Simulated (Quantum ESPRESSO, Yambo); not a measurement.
Two runs on BN (Qingsongite).

The structure is cubic, space group F-43m (No. 216). The conventional cell has a = 3.615 Å, b = 3.615 Å, c = 3.615 Å, α = 90.00°, β = 90.00°, γ = 90.00°. Nearest to B lie 4 N at 1.57 Å. N has 4 B at 1.57 Å nearest. Farther neighbours and most contacts between anions are not listed.

```xyz
2
Lattice="0.0000 1.8075 1.8075 1.8075 0.0000 1.8075 1.8075 1.8075 0.0000" Properties=species:S:1:pos:R:3 pbc="T T T"
B     0.0000    0.0000    0.0000
N     0.9037    0.9038    0.9037
```

The cell and positions come from the Crystallography Open Database and are kept as given unless a step says otherwise.

The first (Yambo, G0W0 on PBE, norm-conserving files, 8×8×8 mesh, 34 bands, screening to 142.9 eV, Godby-Needs plasmon pole) moved the gap on the mesh from 4.53 eV to 5.89 eV.

Q: What gap does the second give (Yambo, one-shot COHSEX on PBE, norm-conserving files, 8×8×8 mesh, 34 bands, screening to 142.9 eV, static)?

6.96 eV, that is +1.07 eV from the first. The static limit lacks the factor Z and usually overshoots.

In the one-shot COHSEX run levels were corrected at 2 k points alone, so a gap called «on the mesh» is the least over those, and an edge elsewhere would be missed.

Measured cost of this study's runs, whether or not they are used above (PBE, BN, 2 atoms, cutoff 72 Ry), all on 4 MPI ranks of Arm Neoverse V1, shared host:

| program | run | k-mesh | bands | wall time |
| --- | --- | --- | --- | --- |
| Quantum ESPRESSO's pw.x | SCF | 10×10×10 | – | 2.4 s |
| Quantum ESPRESSO's pw.x | states at fixed density | 8×8×8 | 79 | 4.5 s |

Each time is that of one step. Some steps read the files of earlier runs, which need not all be listed here.

[Paths, hosts, dates, memory and timing lines, banners, echoed tables and standing remarks are left out of the program output.]

[Logs are printed without paths, hosts, clocks, repeated set-up lines and the standing remarks that a program may print on its own settings, such as how far it seeks lower states.]

[Runs of the session that timed out or met a known fault of the program may be left out.]

[Hosts, paths, dates, database ids (printed as entryN), source tags and the programs' standing remarks are cut or masked in the printed files.]

[This study's Quantum ESPRESSO runs used version 7.5.]
